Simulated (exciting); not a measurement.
Consider AgI, space group Fm-3m.

```xyz
2
Lattice="0.0000 3.0335 3.0335 3.0335 0.0000 3.0335 3.0335 3.0335 0.0000" Properties=species:S:1:pos:R:3 pbc="T T T"
I     3.0335    3.0335    3.0335
Ag    0.0000    0.0000    0.0000
```

Absorber: atom 2, with 6 I at 3.03 Å (octahedral, site symmetry m-3m). Method: exciting, all-electron LAPW+lo, LDA, exchange and screened direct term (singlet BSE), 4×4×4 shifted k points, 21 conduction bands, |G+q| up to 3 bohr⁻¹ (2 in the exchange term), full RPA screening with nempty = 45, Lorentzian half width 1.2 eV.

Question: Predict the Ag L₃ near-edge structure at this level.

Bound core exciton? Undecided on this mesh: the first bright state (over 5 % of the brightest) lies at 0.04 eV from the Kohn–Sham onset and at -0.36 eV from the lowest bare transition of its own mesh. Maxima (height): 5.2 eV (0.92), 11.9 eV (1.00) and 15.4 eV (0.92).

Energy from the Kohn–Sham onset, core level to the lowest empty state found on the meshes used; Im ε in relative units:

```
E (eV)  Im ε
  -7.5  0.03
  -7.0  0.03
  -6.5  0.03
  -6.0  0.03
  -5.5  0.04
  -5.0  0.04
  -4.5  0.05
  -4.0  0.05
  -3.5  0.06
  -3.0  0.06
  -2.5  0.07
  -2.0  0.09
  -1.5  0.10
  -1.0  0.13
  -0.5  0.17
   0.0  0.21
   0.5  0.26
   1.0  0.32
   1.5  0.37
   2.0  0.43
   2.5  0.48
   3.0  0.51
   3.5  0.56
   4.0  0.67
   4.5  0.81
   5.0  0.91
   5.5  0.91
   6.0  0.85
   6.5  0.80
   7.0  0.77
   7.5  0.78
   8.0  0.82
   8.5  0.87
   9.0  0.90
   9.5  0.91
  10.0  0.92
  10.5  0.93
  11.0  0.96
  11.5  0.99
  12.0  1.00
  12.5  0.99
  13.0  0.96
  13.5  0.94
  14.0  0.92
  14.5  0.91
  15.0  0.92
  15.5  0.92
  16.0  0.91
  16.5  0.87
  17.0  0.84
  17.5  0.81
  18.0  0.78
  18.5  0.78
  19.0  0.79
  19.5  0.82
  20.0  0.85
```

Binding energies aren't converged on 64 k points, and fine structure above the first lines is partly noise of the mesh. Exchange and the short-range direct term aren't converged in the kernel cutoff. The zero comes from the unshifted 4×4×4 ground-state mesh; it is exact only where the band minimum lies on that mesh. The conduction states carry no spin here, so the exchange coupling to the spinor core hole is only partly held. This core level is treated alone, with no coupling to its spin–orbit partner. The structure is a published determination, not relaxed.

Wall times in the study that this comes from, which may hold more runs than are used here (exciting, LDA, LAPW, AgI, 2 atoms, k-mesh 4×4×4), all on 2 MPI ranks of Arm Neoverse V1, shared host:

| run | empty bands | runs | wall time |
| --- | --- | --- | --- |
| SCF | – | 2 | 18 to 20 s each |
| core-level BSE | 21 | 1 | 19 min |

Each time is that of one step. Some steps read the files of earlier runs, which need not all be listed here.

[Banner, clock and machine lines of the logs are left out without a mark of their own.]

[Logs are printed without paths, hosts, clocks, repeated set-up lines and the standing remarks that a program may print on its own settings, such as how far it seeks lower states.]

[Hosts, paths, dates, database ids (printed as entryN), source tags and the programs' standing remarks are cut or masked in the printed files.]
